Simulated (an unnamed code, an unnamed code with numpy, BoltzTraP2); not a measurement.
## BaTe: band edges, effective masses and transport

Wanted: the gap, valleys, effective masses and constant-relaxation-time transport of BaTe.

Main program and level: unnamed code; DFT PBE, scalar-relativistic, plane waves, PAW.

This is a report of a sequence of runs, with most program output left out.

The database entry behind the starting cell differs from later determinations by our own check (about 2.5 % short), so it need not match the best structure at ambient conditions.

## Step 1: The starting structure

Symmetry: Fm-3m, No. 225, cubic system. The conventional cell has a = 6.820 Å, b = 6.820 Å, c = 6.820 Å, α = 90.00°, β = 90.00°, γ = 90.00°. Nearest to Ba lie 6 Te at 3.41 Å. Nearest to Te lie 6 Ba at 3.41 Å. Farther neighbours and most contacts between anions are not listed.

Structure file:

```cif
data_structure
_symmetry_space_group_name_H-M 'Fm-3m'
_symmetry_Int_Tables_number 225
_cell_length_a 6.8200
_cell_length_b 6.8200
_cell_length_c 6.8200
_cell_angle_alpha 90.000
_cell_angle_beta 90.000
_cell_angle_gamma 90.000
_cell_volume 317.21
loop_
_atom_site_label
_atom_site_type_symbol
_atom_site_symmetry_multiplicity
_atom_site_Wyckoff_symbol
_atom_site_fract_x
_atom_site_fract_y
_atom_site_fract_z
_atom_site_occupancy
Ba1 Ba 4 a 0.00000 0.00000 0.00000 1
Te1 Te 4 b 0.50000 0.00000 0.00000 1
```

## Step 2: A first look on a coarse mesh

A cheap first run: it tells metal from semiconductor and sets the mesh and the occupations of what follows.

input.yaml reads:

```yaml
crystal:
  lattice:
    - [0.0, 3.41, 3.41]
    - [3.41, 0.0, 3.41]
    - [3.41, 3.41, 0.0]
  atoms:
    - { symbol: Ba, position: [0.0, 0.0, 0.0] }
    - { symbol: Te, position: [0.5, 0.5, 0.5] }
kpoints:
  mp_grid: { grid: [4, 4, 4] }
hamiltonian:
  xc: pbe
scf:
  occupations: { method: gaussian, width: 0.1 }
output:
  forces: true
  stress: true
  eigenvalues: true
```

Command:

```sh
$ dft run input.yaml --threads 2 --pin off --max-ram 5120MiB --backend cpu --events-out ev --progress --plain --runs-dir out
```

Wall time 0.64 s (2 threads of Arm Neoverse V2, shared host); peak memory 0.32 GiB.

A gap read on the k-mesh alone can miss the band edges.

Numbers from this step:

| Quantity | Value |
| --- | --- |
| free energy | -12933.0313 eV |
| pressure | 3.891 GPa |
| energy per atom | -6466.5157 eV |
| volume per atom | 39.65 Å³ |
| VBM k | 0, 0, 0 |
| CBM k | 0, -0.5, -0.5 |
| gap on the ground-state mesh | 1.421 eV |
| direct gap on the ground-state mesh | 1.763 eV |

The cell starts compressed (3.9 GPa), and the mesh shows a gap of 1.42 eV.

## Step 3: Relaxation

Band edges move by tens of meV for each per cent of volume, so cell and ions are relaxed before anything is read from the bands.

input.yaml, the sections that differ from step 2:

```yaml
kpoints:
  mp_grid: { grid: [8, 8, 8] }
scf:
  occupations: { method: gaussian, width: 0.02 }
relax:
  adjacent_minimum: "off"
  f_tol: 0.005
  max_steps: 80
  cell: { stress_tol: 0.05 }
# crystal, hamiltonian, output: as in step 2
```

Elapsed: 7.8 s, on 2 threads; peak memory 0.39 GiB.

The steps of the relaxation:

```csv
step,energy less that of the first step (eV),largest force component (eV/Å),pressure (GPa),volume (Å³)
1,0.0000,0.0000,3.81,79.30
2,-0.0939,0.0000,-0.34,89.22
3,-0.0950,0.0000,-0.06,88.32
4,-0.0951,0.0000,0.00,88.14
5*,-0.0956,0.0000,0.00,88.14
```

Relaxation steps marked * repeat the geometry before them on a plane-wave basis chosen anew for their cell, so energy and pressure can jump there.

Forces are held to the 48 operations that the run works with; a distortion that breaks them can't arise in this run.

| conventional cell, symmetrised | before | after | change |
| --- | --- | --- | --- |
| a (Å) | 6.820 | 7.065 | +3.6 % |
| b (Å) | 6.820 | 7.065 | +3.6 % |
| c (Å) | 6.820 | 7.065 | +3.6 % |
| volume (Å³/atom) | 39.65 | 44.07 | +11.1 % |

The relaxed structure:

```cif
data_structure
_symmetry_space_group_name_H-M 'P 1'
_symmetry_Int_Tables_number 1
_cell_length_a 4.9954
_cell_length_b 4.9954
_cell_length_c 4.9954
_cell_angle_alpha 60.000
_cell_angle_beta 60.000
_cell_angle_gamma 60.000
_cell_volume 88.14
loop_
_atom_site_label
_atom_site_type_symbol
_atom_site_fract_x
_atom_site_fract_y
_atom_site_fract_z
_atom_site_occupancy
Ba1 Ba 0.00000 0.00000 0.00000 1
Te2 Te 0.50000 0.50000 0.50000 1
```

Numbers from this step:

```yaml
free_energy: -12933.1381 eV
pressure: -2.31e-4 GPa
energy_per_atom: -6466.5690 eV
volume_per_atom: 44.07 Å³
gap_on_the_ground_state_mesh: 1.655 eV
direct_gap_on_the_ground_state_mesh: 2.009 eV
```

The relaxation ends with a pressure of 0.00 GPa.

## Step 4: Relaxing the structure

This relaxation starts from the cell in which the run before ended, with a plane-wave basis chosen for that cell.

input.yaml, as its differences from that of step 3:

```diff
@@ -2,5 +2,5 @@
   lattice:
-    - [0.0, 3.41, 3.41]
-    - [3.41, 0.0, 3.41]
-    - [3.41, 3.41, 0.0]
+    - [0.0, 3.5322558747, 3.5322558747]
+    - [3.5322558747, 0.0, 3.5322558747]
+    - [3.5322558747, 3.5322558747, 0.0]
   atoms:
```

Elapsed: 3.4 s, on 2 threads; peak memory 0.39 GiB; 6.5 s of CPU time.

Little changed from the start: no atom moved by 0.005 Å and no cell edge by 0.1 %.

Numbers from this step:

```
pressure : -2.26e-4 GPa
```

## Step 5: Tighter thresholds

The runs that follow take small differences, which need a base closer to rest than an ordinary relaxation gives.

input.yaml, the sections that differ from step 4:

```yaml
scf:
  occupations: { method: fixed }
relax:
  adjacent_minimum: "off"
  f_tol: 0.001
  max_steps: 60
  cell: { stress_tol: 0.01 }
# crystal, kpoints, hamiltonian, output: as in step 4
```

Elapsed: 3.6 s, on 2 threads; peak memory 0.38 GiB.

Little changed from the start: no atom moved by 0.005 Å and no cell edge by 0.1 %.

This step gave:

```yaml
pressure: -2.28e-4 GPa
```

## Step 6: Bands over the whole zone

A mesh of 16×16×16 points at fixed density shows where the extrema lie and feeds the interpolation.

input.yaml, the sections that differ from step 5:

```yaml
kpoints:
  mp_grid: { grid: [8, 8, 8] }
  band_path:
    path:
      - [[0.0, 0.0, 0.0], [0.5, 0.0, 0.5], [0.625, 0.25, 0.625]]
      - [[0.375, 0.375, 0.75], [0.0, 0.0, 0.0], [0.5, 0.5, 0.5], [0.5, 0.25, 0.75], [0.5, 0.0, 0.5]]
    npoints: 8
scf:
  occupations: { method: gaussian, width: 0.01 }
  n_extra_bands: 8
output:
  eigenvalues: true
  boltztrap: { nscf_kmesh: [16, 16, 16] }
checkpoint:
  read: start.run
  write: ck
  compress: false
  write_wavefunctions: false
  write_every: 100000
# crystal, hamiltonian: as in step 5
# relax: removed
```

Elapsed: 7.5 s, on 2 threads; peak memory 0.39 GiB; 15 s of CPU time.

Electronic bands along the path, in eV, zero at the Fermi level of the run; v1 is the highest filled band, c1 the lowest empty one:

```
    point     v3     v2     v1    c1    c2    c3    c4
        Γ  -0.83  -0.83  -0.83  2.04  2.19  2.19  2.19
  halfway  -2.24  -1.10  -1.10  1.36  2.91  3.15  3.71
        X  -1.89  -1.18  -1.18  0.83  3.64  3.77  4.72
  halfway  -1.87  -1.47  -1.29  1.12  3.94  4.14  4.62
        U  -2.00  -1.81  -1.53  1.81  4.11  4.31  4.32
jump to K  -2.00  -1.81  -1.53  1.81  4.11  4.31  4.32
  halfway  -2.34  -1.65  -1.31  2.53  2.82  3.07  3.71
        Γ  -0.83  -0.83  -0.83  2.04  2.19  2.19  2.19
  halfway  -2.11  -1.42  -1.42  2.32  2.86  2.86  3.92
        L  -2.92  -1.84  -1.84  3.29  3.94  4.08  4.08
  halfway  -2.53  -1.77  -1.74  2.87  3.14  4.38  4.56
        W  -2.01  -1.70  -1.70  2.70  2.70  3.98  4.26
  halfway  -1.85  -1.63  -1.41  1.41  3.79  4.14  4.52
        X  -1.89  -1.18  -1.18  0.83  3.64  3.77  4.72
```

The path shows an indirect gap of 1.66 eV (valence top at Γ, conduction bottom at X). The least direct gap is 2.01 eV.

## Step 7: Effective masses

Central differences along 13 directions give the curvature at each extremum. Two step lengths are used, which the caption names.

input.yaml, the sections that differ from step 6:

```yaml
kpoints:
  mp_grid: { grid: [8, 8, 8] }
output:
  eigenvalues: true
  eigenstates:
    kpoints:
      - [0.0, -0.5, -0.5]
      - [0.0, -0.495502592, -0.495502592]
      - [0.004497408, -0.5, -0.495502592]
      - [0.004497408, -0.495502592, -0.5]
      - [0.003180148, -0.496819852, -0.493639705]
      - [-0.003180148, -0.496819852, -0.5]
      - [0.003180148, -0.493639705, -0.496819852]
      - [-0.003180148, -0.5, -0.496819852]
      [... 98 more points cut here ...]
# crystal, hamiltonian, scf, checkpoint: as in step 6
```

The job ended after 5.8 s (2 threads; peak memory 0.36 GiB; 11 s of CPU time).

Numbers from this step:

```
gap                             : 1.655 eV
least direct gap at the extrema : 2.009 eV
```

Principal masses from central differences at 0.008 and 0.03 1/Å; none where several bands meet, where no mass tensor could be fitted or where the gap at the point is too small for a parabola. Band extrema:

```csv
band,point,k1,k2,k3,valleys in the zone,degeneracy,E - E_VBM (eV),direct gap there (eV),m1 (m_e),m2 (m_e),m3 (m_e),DOS mass of one valley (m_e),conductivity mass (m_e),non-parabolicity (1/eV)
conduction,X,0,-0.5,-0.5,3,1,1.655,2.009,0.282,0.282,1.33,0.473,0.382,-
valence,Γ,0,0,0,1,3,0,2.871,-,-,-,-,-,-
```

Cartesian directions of the cell. Directional masses, by row:

| band | point | branch from the edge | offset from the edge (eV) | m along 100 (m_e) | m along 010 (m_e) | m along 001 (m_e) | m along 110 (m_e) | m along 101 (m_e) | m along 011 (m_e) | m along 111 (m_e) |
| --- | --- | --- | --- | --- | --- | --- | --- | --- | --- | --- |
| conduction | X | 1 | 0 | 1.33 | 0.282 | 0.282 | 0.465 | 0.465 | 0.282 | 0.382 |
| valence | Γ | 1 | 0 | 1.34 | 1.34 | 1.34 | 1.34 | 1.34 | 1.34 | 0.597 |
| valence | Γ | 2 | 0 | 1.34 | 1.34 | 1.34 | 0.467 | 0.467 | 0.467 | 0.597 |
| valence | Γ | 3 | 0 | 0.163 | 0.163 | 0.163 | 0.212 | 0.212 | 0.212 | 0.235 |

Band alignment, in eV, zero at the valence-band maximum:

|  | energy (eV) |
| --- | --- |
| conduction X | 1.66 |
| valence Γ | 0.00 |
| valence Γ | 0.00 |
| valence Γ | 0.00 |

The refined gap is 1.655 eV, within a few meV of the value on the ground-state mesh. The valence top is threefold here, which spin–orbit coupling would split.

## Step 8: Transport from the interpolated bands

Boltzmann transport with one relaxation time: doping only moves the chemical potential, and τ drops out of the Seebeck and Hall coefficients.

This step: DFT PBE, scalar-relativistic, plane waves, PAW (unnamed code with numpy post-processing).

This step gave:

* hole density-of-states mass at 300 K: 1.48 m_e, all valleys
* electron density-of-states mass at 300 K: 0.984 m_e, all valleys; rough where light
* gap used: 1.655 eV

Rigid bands, constant relaxation time; rows that the mesh does not resolve are left out; x, y and z agree. Transport, by row, the first 40 of 48 rows:

| T (K) | doping (cm^-3, + holes) | mu - E_VBM (eV) | S x (uV/K) | sigma/tau x (1/(Ω m s)) | kappa_e/tau x (W/(m K s)) | S² sigma/tau x (W/(m K² s)) | R_H, B along z (cm³/C) | Lorenz number (1e-8 V²/K²) | conductivity mass (m_e) | minority/majority carriers | mean S with tau ~ 1/DOS (uV/K) |
| --- | --- | --- | --- | --- | --- | --- | --- | --- | --- | --- | --- |
| 300 | -1.00e21 | 1.996 | -30.3 | 6.19e19 | 4.44e14 | 5.70e10 | -0.0055 | 2.39 | 0.455 | 1.40e-35 | -16.2 |
| 300 | -3.00e20 | 1.81 | -67.4 | 2.00e19 | 1.36e14 | 9.12e10 | -0.0183 | 2.26 | 0.422 | 5.90e-32 | -44.4 |
| 300 | -1.00e20 | 1.725 | -124.1 | 6.86e18 | 4.30e13 | 1.06e11 | -0.0547 | 2.09 | 0.411 | 4.80e-30 | -90.2 |
| 300 | -3.00e19 | 1.671 | -209 | 2.09e18 | 1.22e13 | 9.14e10 | -0.182 | 1.94 | 0.404 | 1.30e-28 | -167 |
| 300 | -1.00e19 | 1.635 | -297.5 | 7.02e17 | 3.97e12 | 6.21e10 | -0.547 | 1.89 | 0.402 | 1.50e-27 | -251.9 |
| 300 | -3.00e18 | 1.602 | -399 | 2.11e17 | 1.18e12 | 3.36e10 | -1.82 | 1.87 | 0.401 | 1.90e-26 | -351.8 |
| 300 | -1.00e18 | 1.573 | -493 | 7.04e16 | 3.93e11 | 1.71e10 | -5.47 | 1.86 | 0.4 | 1.70e-25 | -445.3 |
| 300 | -1.00e17 | 1.513 | -691.1 | 7.04e15 | 3.92e10 | 3.36e9 | -54.7 | 1.86 | 0.4 | 1.70e-23 | -643.2 |
| 300 | 1.00e17 | 0.1581 | 758.6 | 4.17e15 | 2.43e10 | 2.40e9 | 65.9 | 1.94 | 0.675 | 1.70e-23 | 692.1 |
| 300 | 1.00e18 | 0.0984 | 560.4 | 4.17e16 | 2.43e11 | 1.31e10 | 6.58 | 1.94 | 0.675 | 1.70e-25 | 494.1 |
| 300 | 3.00e18 | 0.0697 | 466.2 | 1.25e17 | 7.29e11 | 2.72e10 | 2.19 | 1.94 | 0.676 | 1.90e-26 | 400.4 |
| 300 | 1.00e19 | 0.0374 | 364 | 4.16e17 | 2.43e12 | 5.51e10 | 0.654 | 1.94 | 0.677 | 1.60e-27 | 299.8 |
| 300 | 3.00e19 | 0.0057 | 273.4 | 1.24e18 | 7.28e12 | 9.29e10 | 0.215 | 1.95 | 0.68 | 1.60e-28 | 213.3 |
| 300 | 1.00e20 | -0.036 | 181 | 4.10e18 | 2.44e13 | 1.34e11 | 0.0622 | 1.99 | 0.688 | 9.60e-30 | 131.1 |
| 300 | 3.00e20 | -0.0913 | 108.2 | 1.20e19 | 7.59e13 | 1.40e11 | 0.0194 | 2.11 | 0.706 | 3.70e-31 | 68.3 |
| 300 | 1.00e21 | -0.1941 | 56.9 | 3.55e19 | 2.52e14 | 1.15e11 | 0.00565 | 2.37 | 0.794 | 2.10e-33 | 18.4 |
| 600 | -1.00e21 | 1.989 | -60.6 | 6.12e19 | 8.40e14 | 2.25e11 | -0.00551 | 2.29 | 0.46 | 3.10e-18 | -34.2 |
| 600 | -3.00e20 | 1.796 | -121.4 | 1.97e19 | 2.43e14 | 2.91e11 | -0.0183 | 2.05 | 0.428 | 4.20e-16 | -86 |
| 600 | -1.00e20 | 1.696 | -198.4 | 6.72e18 | 7.78e13 | 2.65e11 | -0.0548 | 1.93 | 0.419 | 8.80e-15 | -156.2 |
| 600 | -3.00e19 | 1.617 | -294.8 | 2.04e18 | 2.28e13 | 1.77e11 | -0.183 | 1.87 | 0.415 | 1.30e-13 | -248.8 |
| 600 | -1.00e19 | 1.555 | -387.3 | 6.80e17 | 7.54e12 | 1.02e11 | -0.548 | 1.85 | 0.414 | 1.30e-12 | -339.9 |
| 600 | -3.00e18 | 1.491 | -490.2 | 2.04e17 | 2.25e12 | 4.91e10 | -1.83 | 1.84 | 0.414 | 1.50e-11 | -442.4 |
| 600 | -1.00e18 | 1.434 | -584.6 | 6.81e16 | 7.51e11 | 2.33e10 | -5.48 | 1.84 | 0.414 | 1.40e-10 | -536.7 |
| 600 | -1.00e17 | 1.315 | -783 | 6.82e15 | 7.51e10 | 4.18e9 | -54.8 | 1.84 | 0.413 | 1.40e-8 | -734.9 |
| 600 | 1.00e17 | 0.3797 | 860.2 | 3.86e15 | 4.56e10 | 2.86e9 | 60.9 | 1.97 | 0.73 | 1.40e-8 | 791.6 |
| 600 | 1.00e18 | 0.2605 | 661.8 | 3.86e16 | 4.56e11 | 1.69e10 | 6.09 | 1.97 | 0.73 | 1.40e-10 | 593.3 |
| 600 | 3.00e18 | 0.2035 | 567.3 | 1.16e17 | 1.37e12 | 3.73e10 | 2.03 | 1.97 | 0.73 | 1.50e-11 | 498.8 |
| 600 | 1.00e19 | 0.1406 | 464 | 3.86e17 | 4.56e12 | 8.30e10 | 0.608 | 1.97 | 0.731 | 1.40e-12 | 395.7 |
| 600 | 3.00e19 | 0.0818 | 370.6 | 1.15e18 | 1.37e13 | 1.58e11 | 0.202 | 1.98 | 0.733 | 1.50e-13 | 303 |
| 600 | 1.00e20 | 0.013 | 271.1 | 3.80e18 | 4.60e13 | 2.80e11 | 0.0599 | 2.02 | 0.741 | 1.20e-14 | 205.1 |
| 600 | 3.00e20 | -0.0613 | 187.6 | 1.11e19 | 1.40e14 | 3.90e11 | 0.0195 | 2.11 | 0.763 | 9.20e-16 | 122.9 |
| 600 | 1.00e21 | -0.1727 | 117.2 | 3.35e19 | 4.66e14 | 4.60e11 | 0.00575 | 2.32 | 0.842 | 3.20e-17 | 47.2 |
| 900 | -1.00e21 | 1.977 | -89.1 | 6.04e19 | 1.19e15 | 4.79e11 | -0.00552 | 2.18 | 0.467 | 2.90e-12 | -54.2 |
| 900 | -3.00e20 | 1.771 | -162.8 | 1.93e19 | 3.41e14 | 5.12e11 | -0.0183 | 1.97 | 0.438 | 1.30e-10 | -120.7 |
| 900 | -1.00e20 | 1.65 | -246.9 | 6.56e18 | 1.10e14 | 4.00e11 | -0.055 | 1.87 | 0.43 | 1.90e-9 | -200.7 |
| 900 | -3.00e19 | 1.544 | -346.6 | 1.98e18 | 3.27e13 | 2.38e11 | -0.183 | 1.83 | 0.427 | 2.50e-8 | -298.4 |
| 900 | -1.00e19 | 1.454 | -440.1 | 6.62e17 | 1.09e13 | 1.28e11 | -0.549 | 1.82 | 0.426 | 2.40e-7 | -391.3 |
| 900 | -3.00e18 | 1.36 | -543.4 | 1.99e17 | 3.25e12 | 5.87e10 | -1.83 | 1.82 | 0.425 | 2.70e-6 | -494.3 |
| 900 | -1.00e18 | 1.274 | -637.9 | 6.63e16 | 1.09e12 | 2.70e10 | -5.49 | 1.82 | 0.425 | 2.50e-5 | -588.8 |
| 900 | -1.00e17 | 1.096 | -833.2 | 6.65e15 | 1.49e11 | 4.62e9 | -54.6 | 2.48 | 0.425 | 0.0025 | -785.9 |

Mean of the diagonal. Table of Seebeck coefficient by p-type doping:

| p-type doping (cm^-3) | 300 K (μV/K) | 600 K (μV/K) | 900 K (μV/K) |
| --- | --- | --- | --- |
| 1.0e17 | 759 | 860 | 918 |
| 1.0e18 | 560 | 662 | 730 |
| 3.0e18 | 466 | 567 | 636 |
| 1.0e19 | 364 | 464 | 532 |
| 3.0e19 | 273 | 371 | 439 |
| 1.0e20 | 181 | 271 | 338 |
| 3.0e20 | 108 | 188 | 250 |
| 1.0e21 | 56.9 | 117 | 168 |

Density of states against energy, zero at the valence-band maximum; read off at these points:

energy (eV), density of states (states/eV/cell) and a bar:
```
    -1.50        3.0 #######
    -1.40        2.3 #####
    -1.30        2.0 ####
    -1.20        1.6 ###
    -1.10        1.2 ###
    -1.00        3.8 ########
    -0.92       13.8 ##############################
    -0.90       11.6 #########################
    -0.80        6.2 ##############
    -0.70        5.0 ###########
    -0.60        4.1 #########
    -0.50        3.5 ########
    -0.40        3.2 #######
    -0.30        1.4 ###
    -0.20        0.8 ##
    -0.10        0.4 #
     0.00        0.0 
     0.10        0.0 
     0.20        0.0 
     0.30        0.0 
     0.40        0.0 
     0.50        0.0 
     0.60        0.0 
     0.70        0.0 
     0.80        0.0 
     0.90        0.0 
     1.00        0.0 
     1.10        0.0 
     1.20        0.0 
     1.30        0.0 
     1.40        0.0 
     1.50        0.0 
     1.60        0.0 
     1.70        0.1 
     1.80        0.3 #
     1.90        0.3 #
     2.00        0.4 #
     2.10        0.5 #
     2.20        0.6 #
     2.30        0.7 #
     2.40        0.8 ##
     2.50        0.8 ##
     2.60        0.9 ##
     2.70        1.0 ##
     2.80        1.1 ##
     2.90        1.3 ###
     3.00        1.7 ####
     3.10        1.6 ####
```

Settings: bands on 16×16×16 points, 940 star functions (5 a point), sums on 99×99×99; no shift of the gap.

The thermal density-of-states mass of electrons, 0.98 mₑ, agrees with 0.98 mₑ from the curvature and the valley count.

[end of part 1 of 2]

[Launcher and loader lines and one remark on files are left out of these logs.]

[Logs are printed without paths, hosts, clocks, repeated set-up lines and the standing remarks that a program may print on its own settings, such as how far it seeks lower states.]

[Hosts, paths, dates, database ids (printed as entryN), source tags and the programs' standing remarks are cut or masked in the printed files.]
